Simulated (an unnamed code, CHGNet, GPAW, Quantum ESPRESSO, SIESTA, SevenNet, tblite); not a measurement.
# Running Cu3Au-type CuAu3, size series (48 atoms) with SIESTA, part 2 of 2

Aim: run Cu3Au-type CuAu3, size series (48 atoms) in SIESTA and see how near its forces come to a plane-wave reference.

Program: SIESTA 5.4.2; the method stands at each step. Banners, paths, timers and routine set-up lines are dropped from the logs unmarked, and long logs keep their key lines alone; longer cuts are marked. The potentials were converted by us to PSML.

So far. Step 2 (PBE, DZP, shift 0.01 Ry, mesh 500 Ry): Forces lie 18 % from the reference's. Step 3 (PBE, DZP, shift 0.01 Ry, mesh 200 Ry): Against the first run (18 %), the force difference from the reference is 18 %: the change moves forces by 7.6 meV/Å r.m.s., so most of the difference comes from elsewhere.

In doubt: a PseudoDojo file used here is known to give poor structures and forces (steps 2, 3, 4, 5), which bears on pressures, cells, forces and phonons.

**4. PBE, TZP, shift 0.01 Ry, mesh 500 Ry**

Method: Kohn-Sham DFT, PBE, PseudoDojo 0.4.1 norm-conserving pseudopotentials (converted to PSML), numerical atomic orbitals (TZP), diagonalisation.

The input, input.fdf:

```
SystemLabel cell
NumberOfAtoms 48
NumberOfSpecies 2
%block ChemicalSpeciesLabel
  1 29 Cu
  2 79 Au
%endblock ChemicalSpeciesLabel
LatticeConstant 1.0 Ang
%block LatticeVectors
  7.96000 0.00000 0.00000
  0.00000 7.96000 0.00000
  0.00000 0.00000 11.94000
%endblock LatticeVectors
PAO.BasisSize TZP
PAO.EnergyShift 0.01 Ry
XC.Functional GGA
XC.Authors PBE
MeshCutoff 500 Ry
%block kgrid_Monkhorst_Pack
  1 0 0 0.0
  0 1 0 0.0
  0 0 1 0.0
%endblock kgrid_Monkhorst_Pack
SolutionMethod diagon
OccupationFunction FD
ElectronicTemperature 580 K
SCF.Mixer.Method Pulay
SCF.Mixer.Weight 0.05
SCF.Mixer.History 8
SCF.Mix Hamiltonian
MaxSCFIterations 300
SCF.DM.Tolerance 1e-04
SCF.H.Tolerance 1.0e-3 eV
WriteForces T
Write.HirshfeldPop T
Write.VoronoiPop T
Write.DM F
Write.H F
XML.Write F
AtomicCoordinatesFormat Fractional
%block AtomicCoordinatesAndAtomicSpecies
[... 48 atom lines left out: the same atoms as in the first run ...]
%endblock AtomicCoordinatesAndAtomicSpecies
```

Command:

```
$ OMP_NUM_THREADS=1 mpirun -np 4 siesta < input.fdf > output.txt
```

Log:

```text
Version         : 5.4.2
reinit: System Name:
reinit: System Label: cell
initatom: Reading input for the pseudopotentials and atomic orbitals ----------
Species number:   1 Atomic number:   29 Label: Cu
Species number:   2 Atomic number:   79 Label: Au
Ground state valence configuration (from tables):   4s01  4p00  3d10  4f00
Ground state valence configuration (from tables):   6s01  6p00  5d10  5f00
---- Processing specs for species: Cu
GGA--PBE XC_GGA_X_PBE--XC_GGA_C_PBE pb
Semicore shell(s) with  8 electrons included in the valence for Cu
---- Processing specs for species: Au
GGA--PBE XC_GGA_X_PBE--XC_GGA_C_PBE pb
Semicore shell(s) with  8 electrons included in the valence for Au
Semicore shell(s): 3s 3p
Fallback to non-perturbative polarization scheme for Cu
[... lines left out ...]
Total number of electrons:   912.000000
[... lines left out ...]
stepf: Fermi-Dirac step function
        iscf     Eharris(eV)        E_KS(eV)     FreeEng(eV)     dDmax    Ef(eV) dHmax(eV)
[... lines left out ...]
SCF Convergence by DM+H criterion
[... lines left out ...]
SCF cycle converged after 24 iterations
[... lines left out ...]
   Max    4.484299
[... lines left out ...]
   Max    4.484299    constrained
Stress tensor Voigt[x,y,z,yz,xz,xy] (kbar):     -109.00     -105.76      -91.25       -2.78        1.84        5.12
[... lines left out ...]
siesta: DUscf   =        81.043892
siesta: Ex      =    -31276.142915
siesta: Ec      =     -1875.302603
siesta: Exc     =    -33151.445518
siesta: Eharris =   -207030.309926
siesta: Etot    =   -207030.309929
siesta: FreeEng =   -207030.655179
siesta: Final energy (eV):
siesta:  Band Struct. =  -30851.662170
siesta:       Kinetic =   70095.899952
siesta:       Hartree =   45829.544236
siesta:         Exch. =  -31276.142915
siesta:         Corr. =   -1875.302603
siesta:   Exch.-corr. =  -33151.445518
siesta:  Ion-electron = -166385.782024
siesta:       Ion-ion = -123418.526577
siesta:         Total = -207030.309929
siesta:         Fermi =      -1.491948
siesta: Stress tensor (static) (eV/Ang**3):
siesta:    -0.068032    0.003198    0.001151
siesta:     0.003198   -0.066008   -0.001734
siesta:     0.001151   -0.001734   -0.056955
siesta: Cell volume =        756.537504 Ang**3
siesta: Pressure (static):
siesta:                Solid            Molecule  Units
siesta:           0.00069340          0.00045935  Ry/Bohr**3
siesta:           0.06366480          0.04217544  eV/Ang**3
siesta:         102.00224783         67.57250728  kBar
    Orbital volume contribution        =          32.709005 eV
    (Free)E + p_basis*V_orbitals       =     -206997.946174 eV
    (Free)Eharris+ p_basis*V_orbitals  =     -206997.946170 eV
Hirshfeld Atomic Populations:
Atom #   charge [q] valence [e]  Species
     1     0.092593   18.907407  Cu
     2    -0.017797   19.017797  Au
     3    -0.019185   19.019185  Au
     4    -0.045424   19.045424  Au
     5     0.095104   18.904896  Cu
[...]
9     0.091675   18.908325  Cu
[...]
--------------------
 Total    -0.000118
Voronoi Atomic Populations:
Atom #   charge [q] valence [e]  Species
[...]
41    -0.084673   19.084673  Cu
[...]
45    -0.080589   19.080589  Cu
[...]
47     0.050856   18.949144  Au
    48    -0.009338   19.009338  Au
--------------------
 Total    -0.000118
```

Numbers from this run, and their distance from the reference:

| Item | Value |
| --- | --- |
| r.m.s. force component | 1.208 eV/Å |
| r.m.s. difference of force components | 161.8 meV/Å |
| longest difference of force vectors | 619.4 meV/Å |
| force difference over r.m.s. force | 15.35 % |
| slope of forces against the reference's | 1.145 |
| correlation of force components | 0.999 |
| pressure | 10.2 GPa |
| pressure difference | -2.805 GPa |

Against the first run (18 %), the force difference from the reference is 15 %, with 1200 basis functions against 912: the larger basis brings the forces nearer, though not the pressure.

The run ends at a pressure of 10.20 GPa, with forces up to 5.1 eV/Å.

**5. PBE, SZP, shift 0.01 Ry, mesh 500 Ry**

Method: Kohn-Sham DFT, PBE, PseudoDojo 0.4.1 norm-conserving pseudopotentials (converted to PSML), numerical atomic orbitals (SZP), diagonalisation.

input.fdf, as its differences from that of step 4:

```diff
@@ -13,3 +13,3 @@
 %endblock LatticeVectors
-PAO.BasisSize TZP
+PAO.BasisSize SZP
 PAO.EnergyShift 0.01 Ry
```

Command:

```
$ OMP_NUM_THREADS=1 mpirun -np 2 siesta < input.fdf > output.txt
```

Log:

```text
Version         : 5.4.2
reinit: System Name:
reinit: System Label: cell
initatom: Reading input for the pseudopotentials and atomic orbitals ----------
Species number:   1 Atomic number:   29 Label: Cu
Species number:   2 Atomic number:   79 Label: Au
Ground state valence configuration (from tables):   4s01  4p00  3d10  4f00
Ground state valence configuration (from tables):   6s01  6p00  5d10  5f00
---- Processing specs for species: Cu
GGA--PBE XC_GGA_X_PBE--XC_GGA_C_PBE pb
Semicore shell(s) with  8 electrons included in the valence for Cu
---- Processing specs for species: Au
GGA--PBE XC_GGA_X_PBE--XC_GGA_C_PBE pb
Semicore shell(s) with  8 electrons included in the valence for Au
Semicore shell(s): 3s 3p
Fallback to non-perturbative polarization scheme for Cu
[... lines left out ...]
Total number of electrons:   912.000000
[... lines left out ...]
stepf: Fermi-Dirac step function
        iscf     Eharris(eV)        E_KS(eV)     FreeEng(eV)     dDmax    Ef(eV) dHmax(eV)
[... lines left out ...]
SCF Convergence by DM+H criterion
[... lines left out ...]
SCF cycle converged after 24 iterations
[... lines left out ...]
   Max    4.413263
[... lines left out ...]
   Max    4.413263    constrained
Stress tensor Voigt[x,y,z,yz,xz,xy] (kbar):      -29.65      -26.43       -6.47       -2.82        1.95        6.37
[... lines left out ...]
siesta: DUscf   =        87.487087
siesta: Ex      =    -31246.266531
siesta: Ec      =     -1874.370571
siesta: Exc     =    -33120.637102
siesta: Eharris =   -207008.112584
siesta: Etot    =   -207008.112555
siesta: FreeEng =   -207008.455994
siesta: Final energy (eV):
siesta:  Band Struct. =  -30989.120433
siesta:       Kinetic =   69907.136944
siesta:       Hartree =   45666.144722
siesta:         Exch. =  -31246.266531
siesta:         Corr. =   -1874.370571
siesta:   Exch.-corr. =  -33120.637102
siesta:  Ion-electron = -166042.230543
siesta:       Ion-ion = -123418.526577
siesta:         Total = -207008.112555
siesta:         Fermi =      -1.506433
siesta: Stress tensor (static) (eV/Ang**3):
siesta:    -0.018507    0.003975    0.001218
siesta:     0.003975   -0.016499   -0.001759
siesta:     0.001218   -0.001759   -0.004036
siesta: Cell volume =        756.537504 Ang**3
siesta: Pressure (static):
siesta:                Solid            Molecule  Units
siesta:           0.00014174         -0.00005871  Ry/Bohr**3
siesta:           0.01301419         -0.00539058  eV/Ang**3
siesta:          20.85103762         -8.63665426  kBar
    Orbital volume contribution        =          22.219991 eV
    (Free)E + p_basis*V_orbitals       =     -206986.236003 eV
    (Free)Eharris+ p_basis*V_orbitals  =     -206986.236033 eV
Hirshfeld Atomic Populations:
Atom #   charge [q] valence [e]  Species
     1     0.085959   18.914041  Cu
     2    -0.018959   19.018959  Au
     3    -0.019480   19.019480  Au
     4    -0.041758   19.041758  Au
     5     0.091368   18.908632  Cu
[...]
9     0.087671   18.912329  Cu
[...]
--------------------
 Total    -0.000048
Voronoi Atomic Populations:
Atom #   charge [q] valence [e]  Species
[...]
41    -0.082921   19.082921  Cu
[...]
45    -0.080251   19.080251  Cu
[...]
47     0.046579   18.953421  Au
    48    -0.002327   19.002327  Au
--------------------
 Total    -0.000048
```

Numbers from this run, and their distance from the reference:

* r.m.s. force component: 1.161 eV/Å
* r.m.s. difference of force components: 119 meV/Å
* longest difference of force vectors: 561.5 meV/Å
* force difference over r.m.s. force: 11.28 %
* slope of forces against the reference's: 1.1
* correlation of force components: 0.9989
* pressure: 2.085 GPa
* pressure difference: -10.92 GPa

This is a coarse setting, run to see what it loses.

Against the first run (18 %), the force difference from the reference is 11 %, with 624 basis functions against 912: size alone doesn't set the difference here.

**6. Side by side**

Differences are against the plane-wave reference, forces as r.m.s. over components; share is that over the reference's r.m.s. force, slope the least-squares factor from reference forces to these. Total energies of different programs have different zeros and aren't compared.

```csv
run,"Δ force, r.m.s. (meV/Å)",share (%),slope,Δ pressure (GPa)
"SIESTA PBE, DZP, shift 0.01 Ry, mesh 500 Ry",192,18.2,1.176,-1.68
"SIESTA PBE, DZP, shift 0.01 Ry, mesh 200 Ry",191,18.1,1.175,-1.64
"SIESTA PBE, TZP, shift 0.01 Ry, mesh 500 Ry",162,15.4,1.145,-2.81
"SIESTA PBE, SZP, shift 0.01 Ry, mesh 500 Ry (coarse)",119,11.3,1.100,-10.9
```

Rows marked coarse were listed beforehand as settings not expected to be converged; some can still land near the reference.

Mean charges by element (e), by run and scheme:

```
                                        run     scheme     Cu     Au
SIESTA PBE, DZP, shift 0.01 Ry, mesh 500 Ry  Hirshfeld  +0.09  -0.03
SIESTA PBE, DZP, shift 0.01 Ry, mesh 200 Ry  Hirshfeld  +0.09  -0.03
SIESTA PBE, TZP, shift 0.01 Ry, mesh 500 Ry  Hirshfeld  +0.09  -0.03
```

Within one program, basis, potentials and functional, energies share a zero. Each run against its twin at the usual cutoff or grid and solver:

```csv
run,twin,Δ energy (meV/atom),"Δ force, r.m.s. (meV/Å)"
"SIESTA PBE, DZP, shift 0.01 Ry, mesh 200 Ry","DZP, shift 0.01 Ry, mesh 500 Ry",-2.10,7.59
```

**7. What came out**

```json
{
  "nearest in forces": "SIESTA PBE, SZP, shift 0.01 Ry, mesh 500 Ry (coarse), 11 %"
}
```

The PBE runs in local orbitals, coarse settings apart, differ by 15 % (SIESTA PBE, TZP, shift 0.01 Ry, mesh 500 Ry) to 18 % (SIESTA PBE, DZP, shift 0.01 Ry, mesh 500 Ry); basis, grid and potentials can all enter. Runs with settings chosen to be coarse differ by 11 % (SIESTA PBE, SZP, shift 0.01 Ry, mesh 500 Ry), their programs' other errors included. SIESTA PBE, SZP, shift 0.01 Ry, mesh 500 Ry lies nearer than a larger basis of the same program, likely by a cancellation of errors. SIESTA PBE, DZP, shift 0.01 Ry, mesh 500 Ry stiffens the forces by a factor of 1.18 while following their directions (correlation 0.999); the slopes of the 4 SIESTA runs lie between 1.10 and 1.18. In pressure, SIESTA PBE, SZP, shift 0.01 Ry, mesh 500 Ry misses by -10.9 GPa, at the same functional. The mean charges agree among these rows within 0.01 e. A potential file of the SIESTA runs is in doubt, which bears on their forces and pressure. The reference's pressure of 13 GPa says that the cell would expand at this level of theory. The electronic-structure runs sample only Γ, in a cell whose shortest periodic width is 8 Å, which is coarse for a cell with partly filled levels. Spin–orbit coupling is left out, which matters for the levels of the heavy elements.

[Also dropped from logs without a mark: logging warnings of Python, and SIESTA's first energy breakdown and zero terms.]

[Logs are printed without paths, hosts, clocks, repeated set-up lines and the standing remarks that a program may print on its own settings, such as how far it seeks lower states.]

[Hosts, paths, dates, database ids (printed as entryN), source tags and the programs' standing remarks are cut or masked in the printed files.]

[This study's Quantum ESPRESSO runs used version 7.5.]
